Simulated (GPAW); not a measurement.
The Ti L₃ edge of atom 3 in TiSe (P6_3/mmc), with 6 Se at 2.58 Å (octahedral, site symmetry -3m), was computed in 2 ways: excited-electron core hole (neutral cell) and no core hole. Program and functional: GPAW, LDA, Gaussian full width 0.9 eV up to 4 eV, rising linearly to 3.5 eV at 25 eV; cells of 4 and 12 atoms (the run without a hole in the smaller).

Each run is counted from its own lowest empty level or Fermi level and scaled to a mean of 1 over its first 20 eV.

```
E (eV)  run 1  run 2
  -2.0   0.00   0.00
  -1.4   0.00   0.00
  -0.8   0.06   0.09
  -0.2   0.91   1.64
   0.4   2.84   5.61
   1.0   4.77   6.45
   1.6   4.75   4.23
   2.2   3.42   2.67
   2.8   2.85   1.75
   3.4   1.95   0.88
   4.0   0.61   0.24
   4.6   0.32   0.26
   5.2   0.41   0.35
   5.8   0.45   0.40
   6.4   0.45   0.44
   7.0   0.63   0.64
   7.6   0.90   0.86
   8.2   0.84   0.74
   8.8   0.60   0.52
   9.4   0.46   0.41
  10.0   0.40   0.36
  10.6   0.34   0.32
  11.2   0.31   0.28
  11.8   0.31   0.29
  12.4   0.35   0.34
  13.0   0.40   0.39
  13.6   0.43   0.42
  14.2   0.45   0.44
  14.8   0.47   0.45
  15.4   0.46   0.45
  16.0   0.45   0.44
  16.6   0.43   0.42
  17.2   0.43   0.42
  17.8   0.43   0.41
  18.4   0.42   0.40
  19.0   0.39   0.38
  19.6   0.36   0.36
  20.2   0.35   0.35
  20.8   0.35   0.35
  21.4   0.35   0.35
  22.0   0.37   0.36
  22.6   0.38   0.38
  23.2   0.39   0.39
  23.8   0.39   0.40
  24.4   0.40   0.40
  25.0   0.40   0.40
  25.6   0.39   0.39
  26.2   0.39   0.39
  26.8   0.39   0.39
  27.4   0.38   0.39
  28.0   0.38   0.39
  28.6   0.38   0.39
  29.2   0.39   0.39
  29.8   0.39   0.39
  30.4   0.38   0.38
  31.0   0.38   0.38
  31.6   0.37   0.37
```

Which run is which?

Run 1: no core hole (area from −2 to 6 eV 14.0, main maxima 1.3 eV (5.16), 7.8 eV (0.92) and 15.0 eV (0.47)). Run 2: excited-electron core hole (neutral cell) (area from −2 to 6 eV 14.7, main maxima 0.8 eV (6.78) and 7.7 eV (0.86)). With each curve scaled to its own mean, the area from −2 to 6 eV with the hole is 14.7 against 14.0, and the centre of weight from −1 to 20 eV moves by -0.5 eV (first and strongest maxima below 20 eV: 1.3 eV (5.16), 7.8 eV (0.92) and 15.0 eV (0.47) without the hole, 0.8 eV (6.78) and 7.7 eV (0.86) with it); the shape changes all the same, by 41 % r.m.s.

Measured cost of the runs behind these results (GPAW, LDA, TiSe, cutoff 430 eV), all on 4 MPI ranks of Intel Xeon Platinum 8488C (Sapphire Rapids), shared host:

| run | atoms | k-mesh | spectrum's k-mesh | empty bands | core hole | wall time |
| --- | --- | --- | --- | --- | --- | --- |
| SCF | 4 | 8×8×4 | – | – | – | 11 s |
| core-level spectrum | 4 | 11×11×6 | 9×9×5 | 54 | – | 35 s |
| core-level spectrum | 12 | 4×4×4 | 5×5×5 | 155 | XCH | 2.7 min |

[Banner, clock and machine lines of the logs are left out without a mark of their own.]

[Logs are printed without paths, hosts, clocks, repeated set-up lines and the standing remarks that a program may print on its own settings, such as how far it seeks lower states.]

[Hosts, paths, dates, database ids (printed as entryN), source tags and the programs' standing remarks are cut or masked in the printed files.]

[Lists of maxima count a maximum above −3 eV only where it reaches 4 % of the highest in the window and stands out from its surroundings by 2 % of it (1.5 % where it reaches 55 %); shoulders and weaker maxima are passed over, and of the rest the first, up to two pre-edge ones and the few strongest are named.]
